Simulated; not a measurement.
# How many bands does the GW gap of AgSbO3 (Fd-3m) need?, part 2 of 2

How do accuracy and time trade against each other in G0W0 on AgSbO3 (Fd-3m)?

G0W0 on LDA, plane waves, PAW. Known limits of the many-body steps: not at the basis limit; d shell near the gap, gap tends to lie low; no spin-orbit coupling; coarse k mesh.

So far. Step 4 (904 empty bands, screening to 130 eV): Against the run with 2×2×2 mesh, 420 empty bands, screening to 78 eV, the gap moves by +0.10 eV.

In doubt: one-shot GW on d or f shells is unsure (steps 2, 3, 4, 5, 6), so the values of those runs are not to be relied on.

### 5. Changing the frequency model: 2×2×2 mesh, 420 empty bands, screening to 78 eV, plasmon pole

A plasmon pole stands in for the full frequency dependence of the screening; this run shows what that costs in accuracy. Bands and cutoff differ from the step before, so it is read against an earlier run that matches them.

The input, input.yaml:

```yaml
crystal:
  lattice:
    - [0.0, 5.12212, 5.12212]
    - [5.12212, 0.0, 5.12212]
    - [5.12212, 5.12212, 0.0]
  atoms:
    - { symbol: Ag, position: [0.125, 0.125, 0.125] }
    - { symbol: Ag, position: [0.625, 0.125, 0.125] }
    - { symbol: Ag, position: [0.125, 0.125, 0.625] }
    - { symbol: Ag, position: [0.125, 0.625, 0.125] }
    - { symbol: Sb, position: [0.625, 0.625, 0.625] }
    - { symbol: Sb, position: [0.125, 0.625, 0.625] }
    - { symbol: Sb, position: [0.625, 0.625, 0.125] }
    - { symbol: Sb, position: [0.625, 0.125, 0.625] }
    - { symbol: O, position: [0.551006, 0.948994, 0.948994] }
    - { symbol: O, position: [0.698994, 0.301006, 0.698994] }
    - { symbol: O, position: [0.948994, 0.551006, 0.551006] }
    - { symbol: O, position: [0.301006, 0.698994, 0.301006] }
    - { symbol: O, position: [0.948994, 0.551006, 0.948994] }
    - { symbol: O, position: [0.698994, 0.698994, 0.301006] }
    - { symbol: O, position: [0.551006, 0.948994, 0.551006] }
    - { symbol: O, position: [0.301006, 0.301006, 0.698994] }
    - { symbol: O, position: [0.698994, 0.301006, 0.301006] }
    - { symbol: O, position: [0.948994, 0.948994, 0.551006] }
    - { symbol: O, position: [0.301006, 0.698994, 0.698994] }
    - { symbol: O, position: [0.551006, 0.551006, 0.948994] }
kpoints:
  mp_grid: { grid: [2, 2, 2] }
hamiltonian:
  xc: lda
scf:
  occupations: { method: fixed }
gw:
  n_empty_bands: 420
  ecut_chi: 78
  qp_bands: [v4, c4]
  qp_kpoints: band_edges
  screening: { model: godby_needs }
```

Command:

```bash
dft run input.yaml --threads 24 --pin off --max-ram 82944MiB --backend cuda --events-out ev --progress --plain --runs-dir out --devices 1 --max-vram 78GiB
```

Numbers of over 12 decimals in the logs are rounded to 6 here.

The program printed:

```text
GPUs: using 1 of 1 available (devices: 1).
[...]
Crystal: 20 atoms, lattice volume = 268.769 Å³
Basis set: ecut = 420 eV, 5209 PW (Γ)
Bands: 125, of which v1, the nominal top of the filled ones, is band 104 counted from 1 (103 counted from 0)
Symmetry: 48 space group operations
[...]
k-points: 3 of 8
[...]
0   107     12.2230   -13.3232    -3.6811   -18.4614  0.8316    13.6948    13.6801  root
     0   108     14.4469   -11.0926    -4.5375   -17.1663  0.8261    15.9912    15.9831  root
[...]
2   105     12.1894   -12.9705    -3.3159   -17.4508  0.8259    13.3586    13.3538  root
     2   106     12.1894   -12.9705    -3.3159   -17.4508  0.8259    13.3586    13.3538  root
     2   107     13.0422   -14.5674    -3.8118   -20.0717  0.8239    14.7466    14.7346  root
     2   108     13.0422   -14.5674    -3.8118   -20.0717  0.8239    14.7466    14.7346  root
[key lines of the parts left out:]
SCF converged after 8 iterations
```

It took 2.7 s on 1 × NVIDIA GB200 (shared by 2 runs) with 24 threads of Arm Neoverse V2, shared host; peak memory 1.7 GiB.

This step gave:

* bands summed: 524
* plasmon-pole fit frequency: 32.67 eV
* RPA ε∞ on this mesh (eigenvalues): 5.200, 5.200, 5.200
* plane waves in the screening matrix: 411
* G0W0 gap on the mesh: 1.898 eV
* k of the valence top: 0, 0, -0.5
* k of the conduction bottom: 0, 0, 0
* starting gap on the mesh: 0.3636 eV
* least direct G0W0 gap on the computed points: 1.923 eV

Against the run with 2×2×2 mesh, 420 empty bands, screening to 78 eV, the gap moves by +0.04 eV.

### 6. Changing the files: 2×2×2 mesh, 420 empty bands, screening to 78 eV, hard PAW files

Other atomic data (hard PAW) test the pseudisation: the cutoff goes from 420 to 930 eV and the valence electrons from 208 to 232, which opens shells that were frozen.

Changes to input.yaml since step 5:

```diff
@@ -30,2 +30,3 @@
   xc: lda
+  pseudopotentials: { kind: paw, source: dft }
 scf:
@@ -37,2 +38,2 @@
   qp_kpoints: band_edges
-  screening: { model: godby_needs }
+  screening: { model: contour_deformation }
```

The program printed:

```text
GPUs: using 1 of 1 available (devices: 1).
[...]
Crystal: 20 atoms, lattice volume = 268.769 Å³
Basis set: ecut = 930 eV, 17261 PW (Γ)
Bands: 140, of which v1, the nominal top of the filled ones, is band 116 counted from 1 (115 counted from 0)
Symmetry: 48 space group operations
[...]
k-points: 3 of 8
[...]
0   119     13.4449   -13.3344    -3.7918   -18.4750  0.7905    14.8328    14.7936  root
     0   120     15.6719   -11.0772    -4.7148   -17.1523  0.7767    17.0901    17.0322  root
[...]
2   117     13.4130   -12.9569    -3.4016   -17.4380  0.7842    14.5159    14.4926  root
     2   118     13.4130   -12.9569    -3.4016   -17.4380  0.7842    14.5159    14.4926  root
     2   119     14.2662   -14.5897    -3.9662   -20.0978  0.7825    15.8661    15.8081  root
     2   120     14.2662   -14.5897    -3.9662   -20.0978  0.7825    15.8661    15.8081  root
[key lines of the parts left out:]
SCF converged after 9 iterations
```

It took 4.6 s on 1 × NVIDIA GB200 (shared by 2 runs) with 24 threads; peak memory 2.3 GiB.

Numbers from this step:

| Quantity | Value |
| --- | --- |
| bands summed | 536 |
| RPA ε∞ on this mesh (eigenvalues) | 5.196, 5.196, 5.196 |
| plane waves in the screening matrix | 411 |
| G0W0 gap on the mesh | 1.873 eV |
| k of the valence top | 0, 0, -0.5 |
| k of the conduction bottom | 0, 0, 0 |
| starting gap on the mesh | 0.3692 eV |
| least direct G0W0 gap on the computed points | 1.895 eV |

Against the run with 2×2×2 mesh, 420 empty bands, screening to 78 eV, the gap moves by +0.012 eV.

### 7. The runs together

Times are wall times on 1 × NVIDIA GB200 (shared by 2 runs) with 24 threads of Arm Neoverse V2, shared host, good to a factor of about two.

```tsv
mesh	files	frequency	bands summed	cutoff (eV)	start (eV)	G0W0 (eV)	time	host memory (GiB)
2×2×2	default PAW	contour deformation	252	39	0.364	2.063	1.9 s	1.5
2×2×2	default PAW	contour deformation	524	78	0.364	1.861	3 s	1.6
2×2×2	default PAW	contour deformation	1008	130	0.364	1.958	5.3 s	1.9
2×2×2	default PAW	plasmon pole	524	78	0.364	1.898	2.7 s	1.7
2×2×2	hard PAW	contour deformation	536	78	0.369	1.873	4.6 s	2.3
```

The parts of the quasiparticle energy at the two band edges (eV; QP = start + Σx + Σc − Vxc):

```tsv
run	edge	start	Σx	Σc	Vxc	Z	QP
252 bands	valence top	9.35	-31.70	5.45	-25.83	0.74	8.94
252 bands	conduction bottom	9.72	-14.63	-3.04	-18.94	0.81	11.00
524 bands	valence top	9.35	-31.70	5.42	-25.83	0.74	8.90
524 bands	conduction bottom	9.72	-14.63	-3.27	-18.94	0.80	10.76
1008 bands	valence top	9.35	-31.70	5.18	-25.83	0.73	8.67
1008 bands	conduction bottom	9.72	-14.63	-3.41	-18.94	0.80	10.62
```

### 8. Outcome

* 252 bands, 39 eV: 2.063 eV
* 524 bands, 78 eV: 1.861 eV
* 1008 bands, 130 eV: 1.958 eV
* mesh and start: 2×2×2, LDA

From 252 to 1008 bands the gap moves by −0.11 eV while the time grows 2.8-fold. Σc changes by −0.27 eV at the valence top and −0.38 eV at the conduction bottom, so the levels themselves move more than the gap between them. The gap turns back along the series, so no limit is drawn from it. The plasmon-pole model gives +0.04 eV against contour deformation, 2 % of the correction. Hard PAW files move the gap by +0.01 eV at equal bands and cutoff, +0.01 eV of it in the start. The 2×2×2 mesh is coarse for this cell (its supercell is 14 Å along the shortest edge). The RPA ε∞ on it, from the LDA start, is 5.12; such meshes misread the long-range screening, most where the gap is narrow. A d shell, filled or nearly so, lies near the gap. One-shot GW converges very slowly in bands there, not always from below, and on a semilocal start the gap tends to come out low; starts rich in exact exchange can overshoot instead. The many-body steps are scalar-relativistic: spin-orbit coupling is not in them.

[Paths, hosts, dates, memory and timing lines, banners, echoed tables and standing remarks are left out of the program output.]

[Logs are printed without paths, hosts, clocks, repeated set-up lines and the standing remarks that a program may print on its own settings, such as how far it seeks lower states.]

[Runs of the session that timed out or met a known fault of the program may be left out.]

[Cells called generated may have been cut or substituted from an entry of the Crystallography Open Database or the Materials Project.]

[Hosts, paths, dates, database ids (printed as entryN), source tags and the programs' standing remarks are cut or masked in the printed files.]
